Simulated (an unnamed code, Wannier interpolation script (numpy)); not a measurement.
# LuTe: Hall response under strain

How sensitive is the Hall response of LuTe to the lattice?

Main program and level: unnamed code; PBE, plane waves, spinors with spin–orbit coupling; Wannier interpolation.

## (1) Set-up

It takes space group Fm-3m (No. 225, cubic). The conventional cell has a = 5.961 Å, b = 5.961 Å, c = 5.961 Å, α = 90.00°, β = 90.00°, γ = 90.00°. Nearest to Lu lie 6 Te at 2.98 Å. Nearest to Te lie 6 Lu at 2.98 Å. Farther neighbours and most contacts between anions are not listed.

The cell is taken from the Crystallography Open Database. 

## (2) The state with spin–orbit coupling, the unnamed code

Without spin–orbit coupling the spin Hall conductivity of a non-magnetic crystal vanishes, so the run uses two-component states. It also sets the energy scale for the windows of the Wannier step. A path through the zone is solved too, as a test for the model.

input.yaml

```yaml
crystal:
  lattice:
    - [0.0, 2.9805, 2.9805]
    - [2.9805, 0.0, 2.9805]
    - [2.9805, 2.9805, 0.0]
  atoms:
    - { symbol: Lu, position: [0.0, 0.0, 0.0] }
    - { symbol: Te, position: [0.5, 0.5, 0.5] }
kpoints:
  mp_grid: { grid: [6, 6, 6] }
  band_path:
    path:
      - [0.0, 0.0, 0.0]
      - [0.5, 0.0, 0.5]
      - [0.625, 0.25, 0.625]
      - [0.375, 0.375, 0.75]
      - [0.0, 0.0, 0.0]
      - [0.5, 0.5, 0.5]
    npoints: 15
scf:
  occupations: { method: fermi_dirac, width: 0.05 }
  n_extra_bands: 13
  max_iter: 120
hamiltonian:
  xc: pbe
magnetization:
  noncollinear: true
  spin_orbit: true
output:
  write_bands: true
  eigenvalues: true
checkpoint:
  write: ck
```

Run with:

```sh
> dft run input.yaml --threads 4 --pin off --max-ram 9216MiB --backend cpu --events-out ev --progress --plain --runs-dir out
```

Numbers of over 12 decimals in the logs are rounded to 6 here.

Output:

```text
scf.n_extra_bands = 13 over 41 filled bands (N_el = 41.0): the run solves 54 bands
Engine: dft, x86_64-unknown-linux-gnu
Pseudopotentials: kind: paw_fr
Pseudopotential: Lu, paw_fr, valence charge 25, recommended cutoff 420 eV (normal), Lu.paw#standard-fr
Pseudopotential: Te, paw_fr, valence charge 16, recommended cutoff 420 eV (normal), Te.paw#standard-fr
Functional definition: PBE
[...]
k-point 0: bands = [... 37 lower, 13.2557, 13.2557, 13.2557, 14.7743, 14.7743, 14.7743, 14.7743, 14.9514, ... 9 higher]
  k-point 1: bands = [... 37 lower, 11.9103, 12.2823, 12.2823, 15.0671, 15.0671, 15.2844, 15.2844, 15.3429, ... 9 higher]
  k-point 2: bands = [... 37 lower, 10.8939, 11.2698, 11.2698, 15.5446, 15.5446, 16.3126, 16.3126, 16.3139, ... 9 higher]
  k-point 15: bands = [... 37 lower, 10.2385, 10.6167, 10.6167, 14.7567, 14.7567, 15.9415, 15.9415, 17.1751, ... 9 higher]
[key lines of the parts left out:]
SCF converged after 10 iterations
Magnetization: |M| = 0.0000 μB,  M = (+0.0000, +0.0000, +0.0000) μB
Free energy (F): -21734.289375 eV
Fermi energy:    15.093586 eV
```

Run time: 5.9 s. Hardware: 4 threads of AMD EPYC 9R14 (Zen 4), shared host; peak memory 0.66 GiB; 22 s of CPU time.

Numbers from this step:

| Item | Value |
| --- | --- |
| Fermi energy | 15.09 eV |

The run, held to time reversal, converged; its Fermi energy lies at 15.09 eV on this program's zero.

## (3) Wannier functions

Hall sums need up to millions of k-points, far too many to solve directly. Wannier functions carry the Hamiltonian from a coarse mesh to any point. States in the frozen window are kept exactly on the mesh, and the wide outer window gives the s and p orbitals states to project on.

Trial orbitals: Lu 6s, Lu 5d, Lu 4f, Te 5s and Te 5p (34 spinor functions). The windows are counted from the Fermi energy of the run before: outer to 10.6 eV above it, frozen to 0.8 eV.

input.yaml, the sections that differ from step 2:

```yaml
kpoints:
  mp_grid: { grid: [6, 6, 6] }
checkpoint:
  read: ck
output:
  wannier:
    kmesh: [4, 4, 4]
    projections:
      - { species: Lu, l: s, shell: 6 }
      - { species: Lu, l: d, shell: 5 }
      - { species: Lu, l: f, shell: 4 }
      - { species: Te, l: s, shell: 5 }
      - { species: Te, l: p, shell: 5 }
    seedname: w
    disentanglement:
      window: [1.07, 25.71]
      frozen_window: [1.07, 15.86]
      conv_tol: 1.0e-07
      mix: 1.0
    minimise: true
    conv_tol: 1.0e-05
    max_iter: 1500
    write_tb: true
# crystal, scf, hamiltonian, magnetization: as in step 2
```

Output:

```text
Lu: projections on atomic orbitals take those of the free atom [Kr 4d10] 4f14 5s2 5p6 5d1 6s2, of charge +0.00 (hamiltonian.pseudopotentials.projection_atoms); the dataset's partial waves leave at most 6.8e-7 of an orbital's norm unspanned inside its sphere
[...]
Crystal: 2 atoms, lattice volume = 52.954 Å³
Basis set: ecut = 420 eV, 1037 PW (Γ)
[...]
WARN: <dir> 320 periodic images of 320 elements of H(R) lie 4.88e-4 to 1.95e-3 Å beyond their element's nearest image, near the 9.77e-4 Å window within which an element is shared among its images; whether they share it moves the interpolated H(k) by 1.2e-1 eV (Frobenius norm, root mean square over the Brillouin zone); at the model's own mesh points H(k) does not change
[key lines of the parts left out:]
SCF converged after 2 iterations
Magnetization: |M| = 0.0000 μB,  M = (+0.0000, +0.0000, +0.0000) μB
Free energy (F): -21734.289375 eV
Fermi energy:    15.093584 eV
```

The job ended after 9.3 s (4 threads; peak memory 0.74 GiB; 29 s of CPU time).

Numbers from this step:

| Property | Result |
| --- | --- |
| gauge-invariant spread | 38.53 Å² |
| total spread | 48.31 Å² |
| line searches of the spread | 81 |
| subspace iterations | 108 |
| mean miss of frozen states between mesh points | 0.01404 eV |

## (4) Sums over the zone

Now the model is summed over the zone. Several meshes show the convergence; the finer ones use the symmetry of the state to skip equivalent points.

A script picks the subspace from the projections, lowers the spread by a short descent, and takes spin and orbital operators from the orthonormalised projections. Pairs of states closer than 0.02 eV are damped in the spin and orbital sums (the key broadening serves the optics alone). Meshes are rounded to multiples of the Wannier mesh, and the results are averaged over the point group, which imposes its zeros and equalities. The tops of the windows are set anew from the energies on the Wannier mesh. 

berry.in

```
seed = w
model = projections
fermi_energy = 15.09359
temperature = 100
threads = 4
electrons = 23
meshes = 28 28 28  60 60 60  92 92 92
reduce_mesh = true
outer_window = 1.07 25.31
frozen_window = 1.07 16.11
subspace_iterations = 15
spread_steps = 150
start = atomic
broadening = 0.1
bands_file = bands.tsv
path = 0 0 0  0.5 0 0.5  0.625 0.25 0.625  0.375 0.375 0.75  0 0 0  0.5 0.5 0.5
check_window = 1.02
```

Run with:

```sh
> python berry.py berry.in
```

Output:

```text
Wannier interpolation of Berry-phase quantities

 bands 62, functions 34, k-points 64 (4 4 4), neighbours 8
 states in the outer window: 38 to 42; frozen: 22 to 32
 subspace: Omega_I = 41.7029 A^2 after 15 iterations; least singular value of the projections 4.41e-04; spread descent 150 steps; share on the trial orbitals 0.9911
 total spread 53.6726 A^2
   n      centre (A)                     spread (A^2)
   1    0.0216   -0.0137   -0.0245     4.6100
   2   -0.0216    0.0136    0.0210     4.6118
   3    0.0005   -0.0003   -0.0001     2.0410
   4   -0.0005    0.0003    0.0001     2.0410
   5    0.0004    0.0000   -0.0007     2.5635
   6   -0.0004    0.0000    0.0007     2.5635
[...]
sums are averaged over 96 operations of the point group (48 with time reversal)
 Fermi level of the model for 23 electrons at 100 K: 15.1349 eV (+41 meV from the typed one)

 bands on the path within 1.02 eV of the Fermi level: miss against the run's own, r.m.s. 119.6 meV, largest 814 meV (538 levels)
 model ready after 11 s

 anomalous Hall conductivity at the Fermi level (S/cm)
   mesh            T = 0: yz          zx          xy    |  T: yz          zx          xy       seconds   points summed
   28   28   28          0.0         0.0         0.0  |         0.0         0.0         0.0       9.2     21952
   60   60   60          0.0         0.0         0.0  |         0.0         0.0         0.0       3.3      7680
   92   92   92          0.0         0.0         0.0  |         0.0         0.0         0.0       9.6     23296
 mesh 28 28 28: spin Hall z:xy x:yz y:zx    -237.3    -237.3    -237.3; orbital     102.9     102.9     102.9; Nernst   0.000   0.000   0.000
 mesh 60 60 60: spin Hall z:xy x:yz y:zx    -254.5    -254.5    -254.5; orbital     113.2     113.2     113.2; Nernst   0.000   0.000   0.000
 mesh 92 92 92: spin Hall z:xy x:yz y:zx    -254.6    -254.6    -254.6; orbital     112.5     112.5     112.5; Nernst   0.000   0.000   0.000
 largest part removed by the averaging on the shifted mesh 28 28 28 (noise of model and mesh): ahc 1, shc 8, ohc 32

 at the Fermi level, T = 100 K: states below 23.001, density of states 0.972 /eV a cell
[...]
plasma energies xx yy zz (eV):    6.504    6.504    6.504
[...]
spin Hall conductivity ((hbar/e) S/cm); rows current, columns field
   x         0.0        0.0        0.0
             0.0        0.0     -254.6
             0.0      254.6        0.0
   y         0.0        0.0      254.6
             0.0        0.0        0.0
          -254.6        0.0        0.0
   z         0.0     -254.6        0.0
           254.6        0.0        0.0
             0.0        0.0        0.0
 orbital (atom-centred) Hall conductivity ((hbar/e) S/cm); rows current, columns field
   x         0.0        0.0        0.0
             0.0        0.0      112.5
             0.0     -112.5        0.0
   y         0.0        0.0     -112.5
             0.0        0.0        0.0
           112.5        0.0        0.0
   z         0.0      112.5        0.0
          -112.5        0.0        0.0
             0.0        0.0        0.0
[...]
done after 33 s
```

Run time: 34 s. Hardware: 4 threads; peak memory 0.34 GiB; 1.7 min of CPU time.

The model misses the run's bands near the Fermi energy by more than 50 meV r.m.s. or 400 meV, so its sums are not taken as properties.

This step gave:

```
least singular value of the projections            : 4.41e-4
miss along the path near the Fermi energy, r.m.s.  : 0.1196 eV
miss along the path near the Fermi energy, largest : 0.8141 eV
```

## (5) Self-consistent run, the unnamed code

The cell is changed (axial strain -0.040, counted from the unstrained cell), and the chain is run anew.

The cell differs from the one that the last finished run ended in (a 4.215 → 4.176 Å, b 4.215 → 4.176 Å, c 4.215 → 4.302 Å, α 60.0 → 59.0°, β 60.0 → 59.0°, γ 60.0 → 62.0°).

input.yaml, the sections that differ from step 3:

```yaml
crystal:
  lattice:
    - [0.0, 3.04196007, 2.86128]
    - [3.04196007, 0.0, 2.86128]
    - [3.04196007, 3.04196007, 0.0]
  atoms:
    - { symbol: Lu, position: [0.0, 0.0, 0.0] }
    - { symbol: Te, position: [0.5, 0.5, 0.5] }
kpoints:
  mp_grid: { grid: [6, 6, 6] }
  band_path:
    path:
      - [0.0, 0.0, 0.0]
      - [0.0, 0.5, 0.5]
      - [0.25, 0.75, 0.5]
      - [0.0, 0.5, 0.0]
      - [0.0, 0.0, 0.0]
      - [0.5, 0.5, 0.0]
    npoints: 15
output:
  write_bands: true
  eigenvalues: true
checkpoint:
  write: ck
# scf, hamiltonian, magnetization: as in step 3
```

Run with:

```sh
> dft run input.yaml --threads 4 --pin off --max-ram 9216MiB --backend cpu --events-out ev --progress --plain --runs-dir out
```

Output:

```text
[...]
Crystal: 2 atoms, lattice volume = 52.954 Å³
Basis set: ecut = 420 eV, 1009 PW (Γ)
Bands: 54, of which v1, the nominal top of the filled ones, is band 41 counted from 1 (40 counted from 0)
Symmetry: 16 space group operations + 16 with time reversal
[...]
k-points: 30 of 216
Projection manifold: j_resolved (fully-relativistic pseudo-atomic orbitals)
[...]
k-point 0: bands = [... 37 lower, 13.2104, 13.3050, 13.3050, 14.6155, 14.6155, 14.7146, 14.7146, 15.1749, ... 9 higher]
  k-point 1: bands = [... 37 lower, 11.8981, 12.2744, 12.2744, 15.0261, 15.0261, 15.2062, 15.2062, 15.4567, ... 9 higher]
  k-point 2: bands = [... 37 lower, 10.8737, 11.2500, 11.2500, 15.5361, 15.5361, 16.2783, 16.2783, 16.3552, ... 9 higher]
  k-point 29: bands = [... 37 lower, 10.9801, 11.6318, 11.6318, 12.9973, 12.9973, 15.1847, 15.1847, 16.7540, ... 9 higher]
[key lines of the parts left out:]
SCF converged after 10 iterations
Magnetization: |M| = 0.0000 μB,  M = (+0.0000, +0.0000, +0.0000) μB
Free energy (F): -21734.215645 eV
Fermi energy:    15.137568 eV
```

Wall time 7 s (4 threads); peak memory 0.71 GiB; 26 s of CPU time.

Read from the output:

```yaml
fermi_energy: 15.14 eV
```

The run, held to time reversal, converged; its Fermi energy lies at 15.14 eV on this program's zero.

## (6) Overlaps and projections

The Wannier step is made anew for this run.

Trial orbitals: Lu 6s, Lu 5d, Lu 4f, Te 5s and Te 5p (34 spinor functions). The windows are counted from the Fermi energy of the run before: outer to 11.4 eV above it, frozen to 1.1 eV.

input.yaml, the sections that differ from step 5:

```yaml
kpoints:
  mp_grid: { grid: [6, 6, 6] }
checkpoint:
  read: ck
output:
  wannier:
    kmesh: [4, 4, 4]
    projections:
      - { species: Lu, l: s, shell: 6 }
      - { species: Lu, l: d, shell: 5 }
      - { species: Lu, l: f, shell: 4 }
      - { species: Te, l: s, shell: 5 }
      - { species: Te, l: p, shell: 5 }
    seedname: w
    disentanglement: { window: [1.06, 26.5], frozen_window: [1.06, 16.29] }
# crystal, scf, hamiltonian, magnetization: as in step 5
```

Output:

```text
[...]
Crystal: 2 atoms, lattice volume = 52.954 Å³
Basis set: ecut = 420 eV, 1009 PW (Γ)
Bands: 54, of which v1, the nominal top of the filled ones, is band 41 counted from 1 (40 counted from 0)
Symmetry: 16 space group operations + 16 with time reversal
[...]
k-points: 30 of 216
Projection manifold: j_resolved (fully-relativistic pseudo-atomic orbitals)
[...]
k-point 0: bands = [... 37 lower, 13.2104, 13.3051, 13.3051, 14.6155, 14.6155, 14.7146, 14.7146, 15.1749, ... 9 higher]
  k-point 1: bands = [... 37 lower, 11.8981, 12.2744, 12.2744, 15.0261, 15.0261, 15.2062, 15.2062, 15.4566, ... 9 higher]
  k-point 2: bands = [... 37 lower, 10.8737, 11.2501, 11.2501, 15.5361, 15.5361, 16.2782, 16.2782, 16.3552, ... 9 higher]
  k-point 29: bands = [... 37 lower, 10.9801, 11.6318, 11.6318, 12.9973, 12.9973, 15.1847, 15.1847, 16.7540, ... 9 higher]
[key lines of the parts left out:]
SCF converged after 2 iterations
Magnetization: |M| = 0.0000 μB,  M = (+0.0000, +0.0000, +0.0000) μB
Free energy (F): -21734.215645 eV
Fermi energy:    15.137566 eV
```

The job ended after 9.1 s (4 threads; peak memory 0.76 GiB).

The run wrote the overlaps, projections and energies for the next step.

## (7) Interpolation on dense meshes

The script again builds its own model from the overlaps and sums it.

berry.in

```
seed = w
model = projections
fermi_energy = 15.13757
temperature = 100
threads = 4
electrons = 23
meshes = 20 20 20  40 40 40  60 60 60
reduce_mesh = true
outer_window = 1.06 25.95
frozen_window = 1.06 16.54
subspace_iterations = 15
spread_steps = 150
start = atomic
broadening = 0.1
bands_file = bands.tsv
path = 0 0 0  0 0.5 0.5  0.25 0.75 0.5  0 0.5 0  0 0 0  0.5 0.5 0
check_window = 1.4
```

Run with:

```sh
> python berry.py berry.in
```

Output:

```text
Wannier interpolation of Berry-phase quantities

 bands 64, functions 34, k-points 64 (4 4 4), neighbours 12
 states in the outer window: 40 to 44; frozen: 24 to 32
 subspace: Omega_I = 41.6788 A^2 after 15 iterations; least singular value of the projections 2.33e-11; spread descent 150 steps; share on the trial orbitals 0.9888
 total spread 53.9278 A^2
   n      centre (A)                     spread (A^2)
   1    0.0031   -0.0020   -0.0138     5.0201
   2   -0.0036    0.0021    0.0136     5.0205
   3   -0.0001    0.0001    0.0000     2.0633
   4    0.0001   -0.0001    0.0000     2.0631
   5   -0.0002    0.0001   -0.0001     2.5615
   6    0.0002   -0.0001    0.0001     2.5615
[...]
sums are averaged over 32 operations of the point group (16 with time reversal)
 Fermi level of the model for 23 electrons at 100 K: 15.1055 eV (-32 meV from the typed one)

 bands on the path within 1.4 eV of the Fermi level: miss against the run's own, r.m.s. 123.5 meV, largest 649 meV (690 levels)
 model ready after 14 s

 anomalous Hall conductivity at the Fermi level (S/cm)
   mesh            T = 0: yz          zx          xy    |  T: yz          zx          xy       seconds   points summed
   20   20   20          0.0         0.0         0.0  |         0.0         0.0         0.0       3.4      8000
   40   40   40          0.0         0.0         0.0  |         0.0         0.0         0.0       2.7      6528
   60   60   60          0.0         0.0         0.0  |         0.0         0.0         0.0       7.4     18432
 mesh 20 20 20: spin Hall z:xy x:yz y:zx    -310.7    -375.8    -399.8; orbital     157.6     560.6     118.9; Nernst   0.000   0.000   0.000
 mesh 40 40 40: spin Hall z:xy x:yz y:zx    -302.4    -396.7    -412.2; orbital     155.6     555.9     126.7; Nernst   0.000   0.000   0.000
 mesh 60 60 60: spin Hall z:xy x:yz y:zx    -304.7    -393.6    -412.3; orbital     156.9     557.0     128.3; Nernst   0.000   0.000   0.000
 largest part removed by the averaging on the shifted mesh 20 20 20 (noise of model and mesh): ahc 0, shc 25, ohc 96

 at the Fermi level, T = 100 K: states below 23.000, density of states 0.914 /eV a cell
[...]
plasma energies xx yy zz (eV):    6.121    6.121    6.494
[...]
spin Hall conductivity ((hbar/e) S/cm); rows current, columns field
   x         0.0        0.0        0.0
             0.0        0.0     -393.6
             0.0      412.3        0.0
   y         0.0        0.0      393.6
             0.0        0.0        0.0
          -412.3        0.0        0.0
   z         0.0     -304.7        0.0
           304.7        0.0        0.0
             0.0        0.0        0.0
 orbital (atom-centred) Hall conductivity ((hbar/e) S/cm); rows current, columns field
   x         0.0        0.0        0.0
             0.0        0.0      557.0
             0.0     -128.3        0.0
   y         0.0        0.0     -557.0
             0.0        0.0        0.0
           128.3        0.0        0.0
   z         0.0      156.9        0.0
          -156.9        0.0        0.0
             0.0        0.0        0.0
[...]
done after 28 s
```

Wall time 28 s (4 threads); peak memory 0.33 GiB.

The model misses the run's bands near the Fermi energy by more than 50 meV r.m.s. or 400 meV, so its sums are not taken as properties.

Read from the output:

- least singular value of the projections: 2.33e-11
- miss along the path near the Fermi energy, r.m.s.: 0.1235 eV
- miss along the path near the Fermi energy, largest: 0.6486 eV

## (8) The state with spin–orbit coupling, the unnamed code

The cell is changed (volume strain -0.030, counted from the unstrained cell), and the chain is run anew.

The cell differs from the one that the last finished run ended in (c 4.302 → 4.172 Å, α 59.0 → 60.0°, β 59.0 → 60.0°, γ 62.0 → 60.0°; other edges change by under 0.2 %).

input.yaml, the sections that differ from step 6:

```yaml
crystal:
  lattice:
    - [0.0, 2.95039188, 2.95039188]
    - [2.95039188, 0.0, 2.95039188]
    - [2.95039188, 2.95039188, 0.0]
  atoms:
    - { symbol: Lu, position: [0.0, 0.0, 0.0] }
    - { symbol: Te, position: [0.5, 0.5, 0.5] }
kpoints:
  mp_grid: { grid: [6, 6, 6] }
  band_path:
    path:
      - [0.0, 0.0, 0.0]
      - [0.5, 0.0, 0.5]
      - [0.625, 0.25, 0.625]
      - [0.375, 0.375, 0.75]
      - [0.0, 0.0, 0.0]
      - [0.5, 0.5, 0.5]
    npoints: 15
output:
  write_bands: true
  eigenvalues: true
checkpoint:
  write: ck
# scf, hamiltonian, magnetization: as in step 6
```

Run with:

```sh
> dft run input.yaml --threads 4 --pin off --max-ram 9216MiB --backend cpu --events-out ev --progress --plain --runs-dir out
```

Output:

```text
[...]
Crystal: 2 atoms, lattice volume = 51.365 Å³
Basis set: ecut = 420 eV, 965 PW (Γ)
Bands: 54, of which v1, the nominal top of the filled ones, is band 41 counted from 1 (40 counted from 0)
Symmetry: 48 space group operations + 48 with time reversal
[...]
k-points: 16 of 216
Projection manifold: j_resolved (fully-relativistic pseudo-atomic orbitals)
[...]
k-point 0: bands = [... 37 lower, 13.8286, 13.8286, 13.8286, 15.2481, 15.2481, 15.2481, 15.2481, 15.4246, ... 9 higher]
  k-point 1: bands = [... 37 lower, 12.4205, 12.7878, 12.7878, 15.5805, 15.5805, 15.7763, 15.7763, 15.8395, ... 9 higher]
  k-point 2: bands = [... 37 lower, 11.3564, 11.7292, 11.7292, 16.0820, 16.0820, 16.8386, 16.8386, 16.8410, ... 9 higher]
  k-point 15: bands = [... 37 lower, 10.7251, 11.0836, 11.0836, 15.2507, 15.2507, 16.5447, 16.5447, 17.7438, ... 9 higher]
[key lines of the parts left out:]
SCF converged after 10 iterations
Magnetization: |M| = 0.0000 μB,  M = (+0.0000, +0.0000, +0.0000) μB
Free energy (F): -21734.247824 eV
Fermi energy:    15.599327 eV
```

Wall time 5.8 s (4 threads); peak memory 0.68 GiB.

Numbers from this step:

| Property | Result |
| --- | --- |
| Fermi energy | 15.60 eV |

The run, held to time reversal, converged; its Fermi energy lies at 15.60 eV on this program's zero.

(Part 1 of 2 ends here.)

[Logs and program files are shortened in this print: banners, set-up blocks, solver, clock and traceback lines can be left out without a mark of their own.]

[Logs are printed without paths, hosts, clocks, repeated set-up lines and the standing remarks that a program may print on its own settings, such as how far it seeks lower states.]

[Hosts, paths, dates, database ids (printed as entryN), source tags and the programs' standing remarks are cut or masked in the printed files.]

[Where a cell is said to come from a database of computed structures, the database is the Materials Project.]

[Lattice constants of own cells that a recipe calls measured were typed without a cited source.]
